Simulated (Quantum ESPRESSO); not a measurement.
# ErP (Fm-3m): the P K absorption edge, part 3 of 4

What does one-electron theory with a core hole give for the P K edge of ErP (Fm-3m)?

Quantum ESPRESSO 7.5; X-ray absorption near-edge structure, plane-wave PAW PBEsol, one-electron final states by a Lanczos continued fraction.

So far. Step 8 (Spectrum with XCH, P atom 2): Main maxima below 24 eV (height): 1.3 eV (0.72), 3.8 eV (1.62), 6.0 eV (2.10), 7.2 eV (1.71), 8.8 eV (1.74), 12.8 eV (1.01) and 15.0 eV (0.98).  Step 8 (Spectrum with XCH, P atom 2): The total-energy difference is 2150.48 eV. One term is added: -15.96 eV, since the hole is spin-paired here and a spin-polarised one costs that much less in the free atom (computed apart). The photon energy is then 2134.52 eV.

### 9. Another broadening

The final state's lifetime shortens with energy, so measured features broaden above the edge; the saved Lanczos coefficients are redrawn with a width that grows.

Input file xspectra_plot.in:

```
&input_xspectra
   calculation='xanes_dipole', edge='K'
   prefix='x', outdir='tmp', xiabs=2, xe0=10.6183
   xonly_plot=.true., x_save_file='xanes.sav'
   xniter=3000, xcheck_conv=20, xerror=0.005
   xcoordcrys=.false., xepsilon(1)=1, xepsilon(2)=0, xepsilon(3)=0
/
&plot
   xnepoint=413, xemin=-10, xemax=45, terminator=.true., cut_occ_states=.true.
   gamma_mode='variable', gamma_energy(1)=4, gamma_energy(2)=25, gamma_value(1)=0.3, gamma_value(2)=2.5
/
&pseudos
   filecore='../P.wfc'
/
&cut_occ
   cut_desmooth=0.1, cut_stepl=0.05, cut_stepu=0.05, cut_ierror=1e-5
/
5 5 5 0 0 0
```

On the command line:

```bash
> OMP_NUM_THREADS=1 xspectra.x -in xspectra_plot.in > xspectra_plot.out
```

The log of the run:

```text
     [... banner and references ...]
Reading input_file
     -------------------------------------------------------------------------

     calculation: xanes_dipole

     xonly_plot: TRUE
        => only the spectrum plot

     main plot parameters:
        cut_occ_states: TRUE
        gamma_mode:  variable
        -> first, constant up to point ( 4.00, 0.30) [eV]
        -> then, linear up to point (25.00, 2.50) [eV]
        -> finally, constant up to xemax
        xemin [eV]: -10.00
        xemax [eV]:  45.00
        xnepoint:  413
[...]
xemin [eV]: -10.00
        xemax [eV]:  45.00
        xnepoint:  413
        energy-dependent broadening parameter:
         -> first, constant up to point ( 4.00, 0.30) [eV]
         -> then, linear up to point (25.00, 2.50) [eV]
         -> finally, constant up to xemax
        Core level energy [eV]:  -2146.
         (from electron binding energy of neutral atoms in X-ray data booklet)

     Cross-section successfully written in xanes.dat

     -------------------------------------------------------------------------
                                END JOB XSpectra
     -------------------------------------------------------------------------
[key lines of the parts left out:]
Fermi level [eV]:  10.8856
```

It took 1.9 s on 1 MPI rank of Arm Neoverse V1, shared host; peak memory 0.05 GiB.

With a Lorentzian half width 0.3 eV up to 4 eV, rising linearly to 2.5 eV at 25 eV, the maxima are 1.3 eV (0.85), 3.8 eV (1.78), 6.0 eV (1.87), 8.4 eV (1.55) and 12.8 eV (0.87).

### 10. Spectrum with XCH, other settings, P atom 2

A test of how far the spectrum depends on this setting.

Changed against the first core-hole run: reconstruction radius r_paw to 5 bohr.

Input file xspectra.in:

```
&input_xspectra
   calculation='xanes_dipole', edge='K'
   prefix='x', outdir='tmp', xiabs=2, xe0=10.6183
   xonly_plot=.false., x_save_file='xanes.sav'
   xniter=3000, xcheck_conv=20, xerror=0.005
   xcoordcrys=.false., xepsilon(1)=1, xepsilon(2)=0, xepsilon(3)=0
/
&plot
   xnepoint=413, xemin=-10, xemax=45, terminator=.true., cut_occ_states=.true.
   xgamma=0.4
/
&pseudos
   filecore='../P.wfc', r_paw(1)=5
/
&cut_occ
   cut_desmooth=0.1, cut_stepl=0.05, cut_stepu=0.05, cut_ierror=1e-5
/
4 4 4 0 0 0
```

On the command line:

```bash
> OMP_NUM_THREADS=1 mpirun --oversubscribe --bind-to none -np 4 xspectra.x -nk 4 -in xspectra.in > xspectra.out
```

The log of the run:

```text
     [... banner and references ...]
Reading input_file

     calculation: xanes_dipole

     xepsilon  [cartesian coordinates]:   1.000000   0.000000   0.000000

     xonly_plot: FALSE
        => complete calculation: Lanczos + spectrum plot

     filecore (core-wavefunction file): ../P.wfc

     main plot parameters:
        cut_occ_states: TRUE
        gamma_mode:  constant
        -> using xgamma [eV]:  0.40
        xemin [eV]: -10.00
        xemax [eV]:  45.00
        xnepoint:  413
        xe0 [eV]:  10.618300 (energy zero read in input file)

[...]
Results of STEP 1 successfully written in x_save_file
     x_save_file name:
     ->  xanes.sav
     x_save_file version:  2

     ... End STEP 1 ...

     ... Begin STEP 2 ...

     The spectrum is calculated using the following parameters:
        xe0 [eV]:   10.6183
        the occupied states are elimintate from the spectrum
        xemin [eV]: -10.00
        xemax [eV]:  45.00
        xnepoint:  413
        constant broadening parameter [eV]:    0.400
        Core level energy [eV]:  -2146.
         (from electron binding energy of neutral atoms in X-ray data booklet)

     Cross-section successfully written in xanes.dat

     ... End STEP 2 ...

                                END JOB XSpectra
```

The job ended after 25 s (4 MPI ranks; peak memory 0.17 GiB; 1.7 min of CPU time).

A radius that reaches the neighbours lies outside the range of the PAW reconstruction, so the change is an artefact.

This run also has another mesh (4×4×4 against 5×5×5), so part of the 37 % r.m.s. difference comes from the mesh. The highest intensity below 16 eV goes from 6.0 eV (2.10) to 7.2 eV (2.28).

```
E (eV)  first run  this run
  -2.0       0.05      0.06
  -0.5       0.14      0.20
   1.0       0.47      0.43
   2.5       0.67      0.70
   4.0       1.51      2.08
   5.5       1.36      0.84
   7.0       1.56      2.00
   8.5       1.71      1.28
  10.0       1.22      0.85
  11.5       0.63      0.49
  13.0       0.99      1.10
  14.5       0.82      0.87
  16.0       0.60      0.77
  17.5       0.96      1.01
  19.0       0.63      0.97
  20.5       0.69      1.15
  22.0       0.91      1.63
  23.5       0.88      1.45
  25.0       0.94      1.61
  26.5       1.49      3.14
  28.0       1.57      4.30
  29.5       0.78      1.93
  31.0       0.76      1.51
```

### 11. Supercell with FCH, P atom 2

The holes are 5.6 Å apart. The excited electron is left out and a uniform background balances the charge.

Changed against the first core-hole run: core hole to FCH.

Input file scf.in:

```
&control
   calculation='scf', prefix='x', pseudo_dir='../pp', outdir='tmp', tprnfor=.true.
/
&system
   ibrav=0, nat=8, ntyp=3, nbnd=39
   ecutwfc=40, ecutrho=300
   occupations='smearing', smearing='mv', degauss=0.015
   tot_charge=1
/
&electrons
   conv_thr=8.0e-08, electron_maxstep=120
   mixing_beta=0.5
/
ATOMIC_SPECIES
Er 1.0 Er.pbesol-spdn-kjpaw.UPF
P0 1.0 P.pbesol-nl-kjpaw-1sch.UPF
P 1.0 P.pbesol-nl-kjpaw.UPF
CELL_PARAMETERS angstrom
  0.00000000 0.00000000 5.60205984
  5.60205984 0.00000000 0.00000000
  0.00000000 5.60205984 0.00000000
ATOMIC_POSITIONS crystal
Er   0.00000000 0.00000000 0.00000000
Er   0.00000000 0.50000000 0.50000000
Er   0.50000000 0.50000000 0.00000000
Er   0.50000000 0.00000000 0.50000000
P0   0.50000000 0.50000000 0.50000000
P    0.50000000 0.00000000 0.00000000
P    0.00000000 0.00000000 0.50000000
P    0.00000000 0.50000000 0.00000000
K_POINTS automatic
5 5 5 0 0 0
```

On the command line:

```bash
> OMP_NUM_THREADS=1 mpirun --oversubscribe --bind-to none -np 4 pw.x -nk 4 -in scf.in > scf.out
```

The log of the run:

```text
     [... banner and references ...]
[banner, memory and clock lines left out]
using ibrav=0 with symmetry is DISCOURAGED, use correct ibrav instead

     G-vector sticks info

     bravais-lattice index     =            0
     lattice parameter (alat)  =      10.5864  a.u.
     unit-cell volume          =    1186.4237 (a.u.)^3
     number of atoms/cell      =            8
     number of atomic types    =            3
     number of electrons       =        64.00
     number of Kohn-Sham states=           39
     kinetic-energy cutoff     =      40.0000  Ry
     charge density cutoff     =     300.0000  Ry
     scf convergence threshold =      8.0E-08
     mixing beta               =       0.5000
     number of iterations used =            8  plain     mixing
     Exchange-correlation= SLA  PW   PSX  PSC
                           (   1   4  10   8   0   0   0)

     celldm(1)=  10.586359  celldm(2)=   0.000000  celldm(3)=   0.000000
     celldm(4)=   0.000000  celldm(5)=   0.000000  celldm(6)=   0.000000

     crystal axes: (cart. coord. in units of alat)
               a(1) = (   0.000000   0.000000   1.000000 )
               a(2) = (   1.000000   0.000000   0.000000 )
               a(3) = (   0.000000   1.000000   0.000000 )

     reciprocal axes: (cart. coord. in units 2 pi/alat)
               b(1) = (  0.000000  0.000000  1.000000 )
               b(2) = (  1.000000  0.000000  0.000000 )
               b(3) = (  0.000000  1.000000  0.000000 )

     PseudoPot. #1 for Er:     Pseudo is Projector augmented-wave + core cor, Zval = 11.0

     ../pp/P.pbesol-nl-kjpaw-1sch.UPF
     Pseudo is Projector augmented-wave + core cor, Zval =  6.0
[...]
estimated scf accuracy    <       0.00000009 Ry

     iteration # 10     ecut=    40.00 Ry     beta= 0.50
     Davidson diagonalization with overlap
     ethr =  1.46E-10,  avg # of iterations =  4.1

     End of self-consistent calculation

          k = 0.0000 0.0000 0.0000 (  5041 PWs)   bands (ev):

   -40.5460 -40.5374 -40.5374 -39.9313 -14.5223 -14.5223 -14.5223 -14.3317
   -14.3317 -14.3317 -14.3297 -14.3297 -14.3297 -13.7991 -13.7991 -13.7991
    -2.7555  -0.2577   0.6256   0.6256   6.3173   6.3173   6.3173   8.2639
     8.2639   8.2639   9.3354   9.3354   9.3354   9.3879   9.3879   9.3879
    10.2243  10.2243  10.2243  11.4872  11.4872  11.4872  12.2490

     [... bands of 9 further k-points ...]

     the Fermi energy is     9.7743 ev

!    total energy              =   -2658.30252999 Ry
     total all-electron energy =   -107233.373093 Ry
     estimated scf accuracy    <          3.0E-09 Ry
     smearing contrib. (-TS)   =       0.00046821 Ry
     internal energy E=F+TS    =   -2658.30299820 Ry

     The total energy is F=E-TS. E is the sum of the following terms:
     one-electron contribution =     -48.83103963 Ry
     hartree contribution      =      53.60963497 Ry
     xc contribution           =    -245.97545070 Ry
     ewald contribution        =    -305.08147454 Ry
     one-center paw contrib.   =   -2112.02466830 Ry

     convergence has been achieved in  10 iterations

     Forces acting on atoms (cartesian axes, Ry/au):

     atom    1 type  1   force =     0.00000000    0.00000000    0.00000000
     atom    2 type  1   force =     0.00000000    0.00000000    0.00000000
     atom    3 type  1   force =     0.00000000    0.00000000    0.00000000
[...]
atom    7 type  3   force =     0.00000000    0.00000000    0.00000000
     atom    8 type  3   force =     0.00000000    0.00000000    0.00000000

     Total force =     0.000000     Total SCF correction =     0.000000

     XML data file, charge density, pseudopotentials, collected wavefunctions
```

Run time: 23 s. Hardware: 4 MPI ranks; peak memory 0.21 GiB; 91 s of CPU time.

Energy with the hole: -1458984.367 eV, cores included.

### 12. Spectrum with FCH, P atom 2

Changed against the first core-hole run: core hole to FCH.

xspectra.in, as its differences from that of step 10:

```diff
@@ -2,3 +2,3 @@
    calculation='xanes_dipole', edge='K'
-   prefix='x', outdir='tmp', xiabs=2, xe0=10.6183
+   prefix='x', outdir='tmp', xiabs=2, xe0=9.7743
    xonly_plot=.false., x_save_file='xanes.sav'
@@ -12,3 +12,3 @@
 &pseudos
-   filecore='../P.wfc', r_paw(1)=5
+   filecore='../P.wfc'
 /
@@ -17,2 +17,2 @@
 /
-4 4 4 0 0 0
+5 5 5 0 0 0
```

On the command line:

```bash
> OMP_NUM_THREADS=1 mpirun --oversubscribe --bind-to none -np 4 xspectra.x -nk 4 -in xspectra.in > xspectra.out
```

The log of the run:

```text
     [... banner and references ...]
Reading input_file

     calculation: xanes_dipole

     xepsilon  [cartesian coordinates]:   1.000000   0.000000   0.000000

     xonly_plot: FALSE
        => complete calculation: Lanczos + spectrum plot

     filecore (core-wavefunction file): ../P.wfc

     main plot parameters:
        cut_occ_states: TRUE
        gamma_mode:  constant
        -> using xgamma [eV]:  0.40
        xemin [eV]: -10.00
        xemax [eV]:  45.00
        xnepoint:  413
        xe0 [eV]:   9.774300 (energy zero read in input file)

[...]
Results of STEP 1 successfully written in x_save_file
     x_save_file name:
     ->  xanes.sav
     x_save_file version:  2

     ... End STEP 1 ...

     ... Begin STEP 2 ...

     The spectrum is calculated using the following parameters:
        xe0 [eV]:    9.7743
        the occupied states are elimintate from the spectrum
        xemin [eV]: -10.00
        xemax [eV]:  45.00
        xnepoint:  413
        constant broadening parameter [eV]:    0.400
        Core level energy [eV]:  -2146.
         (from electron binding energy of neutral atoms in X-ray data booklet)

     Cross-section successfully written in xanes.dat

     ... End STEP 2 ...

                                END JOB XSpectra
```

Elapsed: 57 s, on 4 MPI ranks; peak memory 0.17 GiB.

```
E (eV)  first run  this run
  -2.0       0.05      0.04
  -1.0       0.08      0.06
   0.0       0.25      0.14
   1.0       0.47      0.34
   2.0       0.50      0.54
   3.0       1.04      0.53
   4.0       1.51      1.18
   5.0       0.96      1.44
   6.0       2.09      1.01
   7.0       1.56      2.08
   8.0       1.57      1.70
   9.0       1.71      1.58
  10.0       1.22      1.71
  11.0       0.75      1.19
  12.0       0.66      0.75
  13.0       0.99      0.70
  14.0       0.73      1.00
  15.0       0.97      0.74
  16.0       0.60      0.97
  17.0       0.87      0.62
  18.0       0.95      0.91
  19.0       0.63      0.97
  20.0       0.75      0.64
  21.0       0.84      0.76
  22.0       0.91      0.89
  23.0       0.96      0.92
  24.0       0.86      0.99
  25.0       0.94      0.88
  26.0       1.33      1.01
  27.0       1.63      1.37
  28.0       1.57      1.67
  29.0       0.86      1.54
  30.0       0.70      0.87
  31.0       0.76      0.72
  32.0       0.73      0.78
```

Against the first run the r.m.s. difference is 31 %. A shift of +1.0 eV leaves 5 %. The highest intensity below 16 eV goes from 6.0 eV (2.10) to 7.0 eV (2.15).

The photon energy of the zero moves by -0.58 eV.

### 13. The atom with a core hole

The transition-state run needs a data set with half a core electron removed.

Input file P.pbesol-nl-kjpaw-1shch.ld1.in:

```
&input
   title='P', zed=15., rel=1, iswitch=3, dft='PBESOL',
   config='1s1.5 2s2 2p6 3s2 3p3.5 3d-1'
/
&inputp
   file_pseudopw='P.pbesol-nl-kjpaw-1shch.UPF', author='',
   lpaw=.true.,
   pseudotype=3,
   lloc=2,
   which_augfun='PSQ',
   rmatch_augfun_nc=.true.,
   nlcc=.true.,
   new_core_ps=.true.,
   rcore=1.5,
   tm=.true.,
   zval=5.5,
   lgipaw_reconstruction=.true., use_paw_as_gipaw=.true.
/
5
3S  1  0  2.00  0.00  1.50  1.80  0.0
3S  1  0  0.00  6.00  1.50  1.80  0.0
3P  2  1  3.50  0.00  1.50  1.80  0.0
3P  2  1  0.00  3.00  1.50  1.80  0.0
3D  3  2  0.00  1.50  1.70  1.70  0.0
```

On the command line:

```bash
> ld1.x < P.pbesol-nl-kjpaw-1shch.ld1.in > P.pbesol-nl-kjpaw-1shch.ld1.out
```

The log of the run:

```text
     [... banner and references ...]
PAW data will be used for GIPAW calculation
     --------------------------- All-electron run ----------------------------

     P
     scalar relativistic calculation

     atomic number is 15.00
     dft =PBESOL   lsd =0 sic =0 latt =0  beta=0.20 tr2=1.0E-14
     Exchange-correlation= PBESOL
                           (   1   4  10   8   0   0   0)
     mesh =1147 r(mesh) = 101.18493 a.u. xmin = -7.00 dx = 0.01250
     1 Ry =  13.60569312 eV, c = 137.03599908

     n l     nl                  e(Ry)          e(Ha)          e(eV)
[...]
2 1     3P   1( 3.50)       -0.46105       -0.46105        0.00000

     eps = 5.9E-15  iter =  3

     Etot =    -604.989107 Ry,    -302.494554 Ha,   -8231.296135 eV
     Etotps =   -52.707090 Ry,     -26.353545 Ha,    -717.116497 eV

     Ekin =      21.231830 Ry,      10.615915 Ha,     288.873764 eV
     Encl =     -46.420048 Ry,     -23.210024 Ha,    -631.576932 eV
     Ehrt =      13.361076 Ry,       6.680538 Ha,     181.786699 eV
     Ecxc =     -40.879948 Ry,     -20.439974 Ha,    -556.200028 eV
     (Ecc =      -0.552556 Ry,      -0.276278 Ha,      -7.517910 eV)

     ---------------------- End of pseudopotential test ----------------------
```

The job ended after 0.7 s (1 MPI rank; peak memory 0.12 GiB).

### 14. Supercell with HCH, P atom 2

The holes are 5.6 Å apart. Half a hole is Slater's transition state, a compromise that weakens the attraction.

Changed against the first core-hole run: core hole from full to half.

scf.in, as its differences from that of step 11:

```diff
@@ -7,3 +7,3 @@
    occupations='smearing', smearing='mv', degauss=0.015
-   tot_charge=1
+   tot_charge=0.5
 /
@@ -15,3 +15,3 @@
 Er 1.0 Er.pbesol-spdn-kjpaw.UPF
-P0 1.0 P.pbesol-nl-kjpaw-1sch.UPF
+P0 1.0 P.pbesol-nl-kjpaw-1shch.UPF
 P 1.0 P.pbesol-nl-kjpaw.UPF
```

On the command line:

```bash
> OMP_NUM_THREADS=1 mpirun --oversubscribe --bind-to none -np 4 pw.x -nk 4 -in scf.in > scf.out
```

The log of the run:

```text
     [... banner and references ...]
[banner, memory and clock lines left out]
using ibrav=0 with symmetry is DISCOURAGED, use correct ibrav instead

     G-vector sticks info

     bravais-lattice index     =            0
     lattice parameter (alat)  =      10.5864  a.u.
     unit-cell volume          =    1186.4237 (a.u.)^3
     number of atoms/cell      =            8
     number of atomic types    =            3
     number of electrons       =        64.00
     number of Kohn-Sham states=           39
     kinetic-energy cutoff     =      40.0000  Ry
     charge density cutoff     =     300.0000  Ry
     scf convergence threshold =      8.0E-08
     mixing beta               =       0.5000
     number of iterations used =            8  plain     mixing
     Exchange-correlation= SLA  PW   PSX  PSC
                           (   1   4  10   8   0   0   0)

     celldm(1)=  10.586359  celldm(2)=   0.000000  celldm(3)=   0.000000
     celldm(4)=   0.000000  celldm(5)=   0.000000  celldm(6)=   0.000000

     crystal axes: (cart. coord. in units of alat)
               a(1) = (   0.000000   0.000000   1.000000 )
               a(2) = (   1.000000   0.000000   0.000000 )
               a(3) = (   0.000000   1.000000   0.000000 )

     reciprocal axes: (cart. coord. in units 2 pi/alat)
               b(1) = (  0.000000  0.000000  1.000000 )
               b(2) = (  1.000000  0.000000  0.000000 )
               b(3) = (  0.000000  1.000000  0.000000 )

     PseudoPot. #1 for Er:     Pseudo is Projector augmented-wave + core cor, Zval = 11.0

     ../pp/P.pbesol-nl-kjpaw-1shch.UPF
     Pseudo is Projector augmented-wave + core cor, Zval =  5.5
[...]
estimated scf accuracy    <       0.00000020 Ry

     iteration # 10     ecut=    40.00 Ry     beta= 0.50
     Davidson diagonalization with overlap
     ethr =  1.37E-10,  avg # of iterations =  2.0

     End of self-consistent calculation

          k = 0.0000 0.0000 0.0000 (  5041 PWs)   bands (ev):

   -40.4638 -40.4551 -40.4551 -40.1596 -14.4195 -14.4195 -14.4195 -14.2910
   -14.2910 -14.2910 -14.2741 -14.2741 -14.2741 -14.0214 -14.0214 -14.0214
    -1.4572  -0.2305   0.4846   0.4846   6.8906   6.8906   6.8906   8.6329
     8.6329   8.6329   9.2118   9.2118   9.2118   9.3191   9.3191   9.3191
    10.1596  10.1596  10.1596  11.4184  11.4184  11.4184  12.2340

     [... bands of 9 further k-points ...]

     the Fermi energy is     9.7096 ev

!    total energy              =   -2658.34769375 Ry
     total all-electron energy =   -107313.433217 Ry
     estimated scf accuracy    <       0.00000006 Ry
     smearing contrib. (-TS)   =       0.00043648 Ry
     internal energy E=F+TS    =   -2658.34813023 Ry

     The total energy is F=E-TS. E is the sum of the following terms:
     one-electron contribution =     -47.95976898 Ry
     hartree contribution      =      53.22132202 Ry
     xc contribution           =    -245.96884369 Ry
     ewald contribution        =    -301.58269410 Ry
     one-center paw contrib.   =   -2116.05814547 Ry

     convergence has been achieved in  10 iterations

     Forces acting on atoms (cartesian axes, Ry/au):

     atom    1 type  1   force =     0.00000000    0.00000000    0.00000000
     atom    2 type  1   force =     0.00000000    0.00000000    0.00000000
     atom    3 type  1   force =     0.00000000    0.00000000    0.00000000
[...]
atom    7 type  3   force =     0.00000000    0.00000000    0.00000000
     atom    8 type  3   force =     0.00000000    0.00000000    0.00000000

     Total force =     0.000000     Total SCF correction =     0.000000

     XML data file, charge density, pseudopotentials, collected wavefunctions
```

Wall time 23 s (4 MPI ranks); peak memory 0.21 GiB; 91 s of CPU time.

Energy with the hole: -1460073.640 eV, cores included.

[end of part 3 of 4]

[Banner, clock and machine lines of the logs are left out without a mark of their own.]

[Logs are printed without paths, hosts, clocks, repeated set-up lines and the standing remarks that a program may print on its own settings, such as how far it seeks lower states.]

[Hosts, paths, dates, database ids (printed as entryN), source tags and the programs' standing remarks are cut or masked in the printed files.]

[Lists of maxima count a maximum above −3 eV only where it reaches 4 % of the highest in the window and stands out from its surroundings by 2 % of it (1.5 % where it reaches 55 %); shoulders and weaker maxima are passed over, and of the rest the first, up to two pre-edge ones and the few strongest are named.]
